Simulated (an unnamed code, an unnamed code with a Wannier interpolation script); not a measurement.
# G0W0 band structure of CsHgF3 (Pm-3m)

G0W0 gives levels on a mesh alone; what do the bands of CsHgF3 (Pm-3m) look like between the points?

Calculated with the unnamed code; LDA, Wannier functions and G0W0, plane waves, PAW.

Report form: the programs' logs are mostly left out.

## Step 1: Starting point

The structure is cubic, space group Pm-3m (No. 221). The conventional cell has a = 4.570 Å, b = 4.570 Å, c = 4.570 Å, α = 90.00°, β = 90.00°, γ = 90.00°. Nearest to Cs lie 12 F at 3.23 Å. Nearest to Hg lie 6 F at 2.29 Å. Nearest to F lie 2 Hg at 2.29 Å and 4 Cs at 3.23 Å. Farther neighbours and most contacts between anions are not listed.

The cell and positions come from the Crystallography Open Database and are kept as given unless a step says otherwise. Spin-orbit coupling is left out unless a step names it. The default PAW set here is soft_2. Its files were made with PBE.

## Step 2: LDA bands

The cheap functional maps the bands first; the places of the edges decide which points the dearer methods must see.

This step: DFT, LDA, plane waves, PAW.

File input.yaml:

```yaml
crystal:
  lattice:
    - [4.57, 0.0, 0.0]
    - [0.0, 4.57, 0.0]
    - [0.0, 0.0, 4.57]
  atoms:
    - { symbol: Cs, position: [0.0, 0.0, 0.0] }
    - { symbol: Hg, position: [0.5, 0.5, 0.5] }
    - { symbol: F, position: [0.0, 0.5, 0.5] }
    - { symbol: F, position: [0.5, 0.0, 0.5] }
    - { symbol: F, position: [0.5, 0.5, 0.0] }
kpoints:
  mp_grid: { grid: [4, 4, 4] }
  band_path:
    path:
      - [[0.0, 0.0, 0.0], [0.0, 0.5, 0.0], [0.5, 0.5, 0.0], [0.0, 0.0, 0.0], [0.5, 0.5, 0.5], [0.0, 0.5, 0.0]]
      - [[0.5, 0.5, 0.5], [0.5, 0.5, 0.0]]
    npoints: 10
hamiltonian:
  xc: lda
scf:
  occupations: { method: fermi_dirac, width: 0.02 }
  n_extra_bands: 50
output:
  eigenvalues: true
  fatbands: true
  write_density: true
  write_potential: true
  elf: true
  volumetric_format: npy
```

Command:

```
> dft run input.yaml --threads 4 --pin off --max-ram 18432MiB --backend cpu --events-out ev --progress --plain --runs-dir out
```

Run time: 6.6 s. Hardware: 4 threads of Arm Neoverse V1, shared host; peak memory 0.54 GiB.

Numbers from this step:

* filled bands: 25
* gap: 0.4420 eV
* valence top at: R
* conduction bottom at: Γ
* least direct gap: 2.598 eV

The gap is indirect, with the least direct gap 2.16 eV higher.

Electronic bands along the path, in eV, zero at the top of the highest nominally filled band:

```tsv
point	band 22	band 23	band 24	band 25	band 26	band 27	band 28	band 29
Γ	-2.43	-2.16	-2.16	-2.16	0.44	6.41	6.41	7.62
halfway	-2.41	-2.29	-2.08	-2.08	1.64	6.68	6.77	8.11
X	-2.47	-2.04	-1.91	-1.91	3.11	6.08	7.18	8.37
halfway	-2.26	-1.99	-1.98	-0.79	3.48	6.72	7.78	8.05
M	-2.07	-2.06	-2.06	0.00	4.10	7.74	8.06	8.06
halfway	-2.24	-2.23	-2.13	-1.28	2.37	6.89	7.59	8.00
Γ	-2.43	-2.16	-2.16	-2.16	0.44	6.41	6.41	7.62
halfway	-2.05	-2.05	-1.30	-1.30	2.91	7.39	7.39	8.02
R	-1.70	-1.70	0.00	0.00	5.39	5.89	5.89	5.89
halfway	-2.05	-1.85	-1.34	-0.62	3.82	6.78	7.08	8.36
X	-2.47	-2.04	-1.91	-1.91	3.11	6.08	7.18	8.37
jump to R	-1.70	-1.70	0.00	0.00	5.39	5.89	5.89	5.89
halfway	-1.86	-1.86	-1.07	0.00	4.43	6.67	6.67	7.38
M	-2.07	-2.06	-2.06	0.00	4.10	7.74	8.06	8.06
```

Electrostatic potential energy in the ac plane at fractional y = 0.500, with atoms of Hg and F within 0.2 Å of it. With pseudopotentials it is smooth inside the atoms' cores, unlike the true potential.

Values in eV, 14 rows by 14 columns, each cell a mean:
```
 11  11  11  12  11  -6 -31 -36 -24   4  12  12  11  11
 11  11  11  12  11   7  -9 -14  -2  10  11  12  11  11
 12  12  11  11  10   9   7   7   8  10  11  11  12  12
 11  12  11  10   8   4  -2  -4   0   6   9  11  11  12
  1   7  10   8   3 -12 -25 -28 -21  -5   6  10  10   4
-30 -17   6   6  -6 -30 -39 -39 -37 -21   0   8  -2 -24
-39 -30  -2   5 -12 -36 -39 -38 -39 -28  -4   7 -14 -36
-35 -25   2   5 -10 -34 -39 -39 -39 -25  -2   7  -9 -31
-12   0   9   8  -1 -20 -34 -36 -30 -12   4   9   7  -6
 10  11  11  10   6  -1 -10 -12  -6   3   8  10  11  11
 12  12  11  11  10   8   5   5   6   8  10  11  12  12
 11  11  11  11  11   9   2  -2   6  10  11  11  11  11
 11  11  11  12  11   0 -25 -30 -17   7  12  12  11  11
 11  11  11  12  10 -12 -35 -39 -30   1  11  12  11  11
```
Columns run along a (4.6 Å; values clipped at the 3rd and 97th percentile), rows up along c (4.6 Å). Atoms in or near the plane, at fractional coordinates: Hg at (0.50, 0.50), F at (0.00, 0.50), F at (0.50, 0.00).

Valence density in the ac plane at fractional y = 0.500, with atoms of Hg and F within 0.2 Å of it. It is the smooth field of the valence electrons, not physical close to the nuclei.

Values in e/Å³, 14 rows by 14 columns, each cell a mean:
```
 0  0  0  0  0  2  6  8  4  1  0  0  0  0
 0  0  0  0  0  1  2  2  1  0  0  0  0  0
 0  0  0  0  0  0  0  1  0  0  0  0  0  0
 0  0  0  0  0  0  1  1  1  0  0  0  0  0
 1  1  0  0  0  1  3  4  2  1  0  0  0  1
 6  3  1  0  1  4  8 10  7  2  1  0  1  4
11  5  1  0  1  6 13 15 10  4  1  1  2  8
 9  4  1  0  1  5 11 13  8  3  1  0  2  6
 2  1  0  0  1  2  5  6  4  1  0  0  1  2
 0  0  0  0  0  1  1  1  1  0  0  0  0  0
 0  0  0  0  0  0  0  0  0  0  0  0  0  0
 0  0  0  0  0  0  1  1  1  0  0  0  0  0
 0  0  0  0  0  1  4  5  3  1  0  0  0  0
 0  0  0  0  0  2  9 11  6  1  0  0  0  0
```
Columns run along a (4.6 Å), rows up along c (4.6 Å). Atoms in or near the plane, at fractional coordinates: Hg at (0.50, 0.50), F at (0.00, 0.50), F at (0.50, 0.00).

## Step 3: Wannier functions (Cs:5p F:2p Hg:6s Hg:5d) on 8×8×8

Localised functions give a small Hamiltonian that interpolates between mesh points at no cost.

This step: maximally localised Wannier functions, LDA, plane waves, PAW.

input.yaml, the sections that differ from step 2:

```yaml
kpoints:
  mp_grid: { grid: [4, 4, 4] }
scf:
  occupations: { method: fixed }
  n_extra_bands: 50
output:
  wannier:
    kmesh: [8, 8, 8]
    projections:
      - { species: Cs, l: p, shell: 5 }
      - { species: F, l: p, shell: 2 }
      - { species: Hg, l: s, shell: 6 }
      - { species: Hg, l: d, shell: 5 }
    minimise: true
    write_hr: true
    seedname: w
    conv_tol: 1.0e-07
    max_iter: 4000
    disentanglement:
      window: [-1.43, 13.66]
      frozen_window: [-1.43, 6.25]
      conv_tol: 1.0e-08
# crystal, hamiltonian: as in step 2
```

Run time: 15 s. Hardware: 4 threads; peak memory 1.6 GiB; 52 s of CPU time.

This step gave:

| Property | Result |
| --- | --- |
| gauge-invariant spread | 15.90 Å² |
| diagonal spread | 7.23e-27 Å² |
| off-diagonal spread | 0.2599 Å² |
| total spread | 16.16 Å² |
| least projectability | 0.7333 |
| localisation steps | 19 |
| disentanglement steps | 45 |
| r.m.s. interpolation error | 1.75e-4 eV |
| r.m.s. error near the gap | 4.12e-4 eV |

Near the gap the model misses directly solved bands by 0.4 meV r.m.s. and by 3 meV at most in the window tested. This tests the starting bands, not the corrections carried with them.

Wannier functions, by row:

```tsv
function	x (Å)	y (Å)	z (Å)	spread (Å²)	nearest atom	distance (Å)
1	0	0	0	1.396	Cs1	0
2	0	0	0	1.396	Cs1	0
3	0	0	0	1.396	Cs1	0
4	0	2.285	2.285	0.622	F3	0
5	0	2.285	2.285	0.685	F3	0
6	0	2.285	2.285	0.622	F3	0
7	2.285	0	2.285	0.622	F4	0
8	2.285	0	2.285	0.622	F4	0
9	2.285	0	2.285	0.685	F4	0
10	2.285	2.285	0	0.685	F5	0
11	2.285	2.285	0	0.622	F5	0
12	2.285	2.285	0	0.622	F5	0
13	2.285	2.285	2.285	2.473	Hg2	0
14	2.285	2.285	2.285	0.741	Hg2	0
15	2.285	2.285	2.285	0.74	Hg2	0
16	2.285	2.285	2.285	0.74	Hg2	0
17	2.285	2.285	2.285	0.741	Hg2	0
18	2.285	2.285	2.285	0.74	Hg2	0
```

Frozen up to 0.94 eV; above it the model need not follow the bands. Electronic bands along the path, in eV, zero at the valence-band top:

```tsv
point	band 22	band 23	band 24	band 25	band 26
Γ	-2.43	-2.16	-2.16	-2.16	0.44
halfway	-2.41	-2.29	-2.08	-2.08	1.68
X	-2.47	-2.04	-1.91	-1.91	3.11
halfway	-2.26	-1.99	-1.98	-0.79	3.49
M	-2.07	-2.06	-2.06	0.00	4.10
halfway	-2.24	-2.23	-2.13	-1.28	2.42
Γ	-2.43	-2.16	-2.16	-2.16	0.44
halfway	-2.05	-2.05	-1.30	-1.30	2.93
R	-1.70	-1.70	0.00	0.00	5.39
halfway	-2.05	-1.85	-1.34	-0.62	3.82
X	-2.47	-2.04	-1.91	-1.91	3.11
jump to R	-1.70	-1.70	0.00	0.00	5.39
halfway	-1.86	-1.86	-1.07	0.00	4.55
M	-2.07	-2.06	-2.06	0.00	4.10
```

The same for Kohn-Sham, solved directly:

```tsv
point	band 22	band 23	band 24	band 25	band 26
Γ	-2.43	-2.16	-2.16	-2.16	0.44
X	-2.47	-2.04	-1.91	-1.91	3.11
M	-2.07	-2.06	-2.06	0.00	4.10
Γ	-2.43	-2.16	-2.16	-2.16	0.44
R	-1.70	-1.70	0.00	0.00	5.39
X	-2.47	-2.04	-1.91	-1.91	3.11
R	-1.70	-1.70	0.00	0.00	5.39
M	-2.07	-2.06	-2.06	0.00	4.10
```

## Step 4: G0W0 at every point of the mesh: 4×4×4 mesh, 359 empty bands, screening to 140 eV

Now the one-shot GW correction: screening in the RPA, then the self-energy of the levels asked for.

This step: G0W0 on LDA, plane waves, PAW.

input.yaml, the sections that differ from step 3:

```yaml
scf:
  occupations: { method: fixed }
gw:
  n_empty_bands: 359
  ecut_chi: 140.0
  qp_bands: [v17, c1]
  screening: { model: contour_deformation }
# crystal, kpoints, hamiltonian: as in step 3
# output: removed
```

Elapsed: 4.2 min, on 4 threads; peak memory 1.2 GiB.

This step gave:

* bands summed: 384
* RPA ε∞ on this mesh (eigenvalues): 3.326, 3.326, 3.326
* plane waves in the screening matrix: 365
* q-points in the mesh: 64
* G0W0 gap on the mesh: 2.356 eV
* k of the valence top: 0, -0.5, -0.5
* k of the conduction bottom: 0, 0, 0
* starting gap on the mesh: 0.4421 eV
* Z at the valence top: 0.7389
* Z at the conduction bottom: 0.8134
* least direct G0W0 gap on the computed points: 4.749 eV

The gap on the mesh goes from 0.44 eV to 2.36 eV, a correction of +1.91 eV. Between the two edge states, bare exchange in place of the xc potential would open the gap by 10.32 eV, and correlation takes back 8.41 eV.

## Step 5: Interpolating the corrections

A script adds the corrections, carried to the Wannier functions and back, to the LDA levels, along the path and on a 13×13×13 mesh.

```
G0W0 gap over the zone     : 2.356 eV
valence top at             : M
conduction bottom at       : Γ
starting gap over the zone : 0.4420 eV
least direct G0W0 gap      : 4.749 eV
G0W0 gap on the mesh       : 2.356 eV
valence width, start       : 6.586 eV
valence width, G0W0        : 7.466 eV
gap by a rigid shift       : 2.356 eV
```

Levels solved directly plus the interpolated quasiparticle correction. Limits: finite bands, cutoff and mesh; d shell near the gap, gap tends to lie low; no spin-orbit coupling. Quasiparticle bands along the path, in eV, zero at the valence-band top of each set:

```tsv
point	band 22	band 23	band 24	band 25	band 26
Γ	-2.71	-2.39	-2.39	-2.39	2.36
halfway	-2.66	-2.36	-2.35	-2.35	3.59
X	-2.68	-2.22	-2.22	-2.05	5.14
halfway	-2.54	-2.30	-2.29	-0.81	5.53
M	-2.37	-2.37	-2.34	0.00	6.19
halfway	-2.54	-2.53	-2.40	-1.34	4.36
Γ	-2.71	-2.39	-2.39	-2.39	2.36
halfway	-2.37	-2.37	-1.37	-1.37	4.93
R	-2.04	-2.04	0.00	0.00	7.50
halfway	-2.37	-2.18	-1.41	-0.63	5.89
X	-2.68	-2.22	-2.22	-2.05	5.14
jump to R	-2.04	-2.04	0.00	0.00	7.50
halfway	-2.19	-2.19	-1.11	0.00	6.53
M	-2.37	-2.37	-2.34	0.00	6.19
```

The same for LDA:

(Unchanged from step 3.)

Corrections by starting level (eV, on the run's own energy scale, so only their differences matter):

```tsv
start	correction
-6.59	−1.72
-6.28	−1.73
-6.03	−1.82
-5.86	−1.77
-5.34	−0.78
-4.63	−1.36
-4.49	−1.33
-3.88	−0.77
-3.23	−1.04
-2.44	−1.11
-2.28	−1.13
-2.16	−1.08
-2.06	−1.15
-1.86	−1.17
0.00	−0.84
0.44	+1.08
4.43	+1.26
```

## Step 6: LDA+SOC bands, for comparison

The many-body steps leave out spin-orbit coupling, so its effect is taken from a two-component run, with twice the bands.

This step: DFT, LDA with spin-orbit coupling, plane waves, PAW.

input.yaml, the sections that differ from step 4:

```yaml
kpoints:
  mp_grid: { grid: [4, 4, 4] }
  band_path:
    path:
      - [[0.0, 0.0, 0.0], [0.0, 0.5, 0.0], [0.5, 0.5, 0.0], [0.0, 0.0, 0.0], [0.5, 0.5, 0.5], [0.0, 0.5, 0.0]]
      - [[0.5, 0.5, 0.5], [0.5, 0.5, 0.0]]
    npoints: 10
scf:
  occupations: { method: fermi_dirac, width: 0.02 }
  n_extra_bands: 10
magnetization:
  noncollinear: true
  spin_orbit: true
output:
  eigenvalues: true
# crystal, hamiltonian: as in step 4
# gw: removed
```

It took 19 s on 4 threads; peak memory 0.8 GiB.

This step gave:

```yaml
filled_bands: 50
gap: 0.3364 eV
valence_top_at: R
conduction_bottom_at: Γ
least_direct_gap: 2.538 eV
```

The gap stands −0.11 eV against LDA.

The electronic bands at the labelled points (eV, zero at the top of the highest nominally filled band):

```tsv
point	band 47	band 48	band 49	band 50	band 51	band 52	band 53	band 54
Γ	-2.20	-2.20	-2.20	-2.20	0.34	0.34	6.30	6.30
halfway	-2.10	-2.10	-2.09	-2.09	1.53	1.53	6.56	6.56
X	-1.89	-1.89	-1.80	-1.80	3.01	3.01	5.93	5.93
halfway	-1.94	-1.94	-0.78	-0.78	3.38	3.38	6.54	6.54
M	-1.93	-1.93	-0.01	-0.01	3.99	3.99	7.42	7.42
halfway	-2.15	-2.15	-1.27	-1.27	2.25	2.25	6.77	6.77
Γ	-2.20	-2.20	-2.20	-2.20	0.34	0.34	6.30	6.30
halfway	-1.28	-1.28	-1.27	-1.27	2.78	2.78	7.09	7.09
R	0.00	0.00	0.00	0.00	5.28	5.28	5.30	5.30
halfway	-1.30	-1.30	-0.61	-0.61	3.70	3.70	6.50	6.50
X	-1.89	-1.89	-1.80	-1.80	3.01	3.01	5.93	5.93
jump to R	0.00	0.00	0.00	0.00	5.28	5.28	5.30	5.30
halfway	-1.03	-1.03	0.00	0.00	4.31	4.31	6.21	6.21
M	-1.93	-1.93	-0.01	-0.01	3.99	3.99	7.42	7.42
```

## Step 7: Outcome

```
LDA gap                             : 0.44 eV
G0W0 gap over the zone              : 2.36 eV, indirect
least direct G0W0 gap, in the model : 4.75 eV
with the spin-orbit change          : 2.25 eV
GW settings                         : 4×4×4 mesh, 359 empty bands, screening to 140 eV
known limits                        : not at the basis limit; d shell near the gap, gap tends to lie low; no spin-orbit coupling; coarse k mesh
```

**Reading.** The Wannier model follows the LDA bands to under 1 meV r.m.s. near the gap. The G0W0 gap over the zone is 2.36 eV, indirect, from M to Γ; on the mesh alone it is 2.36 eV, nearly the same. The valence width in the model goes from 6.59 eV to 7.47 eV. LDA+SOC gives a gap of 0.34 eV on the same path, a spin-orbit change of −0.11 eV that would bring the G0W0 gap to 2.25 eV. Bands and cutoff are finite, so the gap is not at the basis limit. The miss can reach some tenths of an eV and take either sign; the mesh is an error of its own. Above the frozen window of the model the interpolated levels need not meet the computed ones, even at points of the mesh. The 4×4×4 mesh is coarse for this cell (its supercell is 18 Å along the shortest edge). The RPA ε∞ on it, from the LDA start, is 3.33; such meshes misread the long-range screening, most where the gap is narrow. This is the ideal cubic cell; many perovskites, halides above all, are cubic only on average, and local tilts or off-centring can widen the gap. A d shell, filled or nearly so, lies near the gap. One-shot GW converges very slowly in bands there, not always from below, and on a semilocal start the gap tends to come out low; starts rich in exact exchange can overshoot instead.

[Paths, hosts, dates, memory and timing lines, banners, echoed tables and standing remarks are left out of the program output.]

[Logs are printed without paths, hosts, clocks, repeated set-up lines and the standing remarks that a program may print on its own settings, such as how far it seeks lower states.]

[Runs of the session that timed out or met a known fault of the program may be left out.]

[Hosts, paths, dates, database ids (printed as entryN), source tags and the programs' standing remarks are cut or masked in the printed files.]
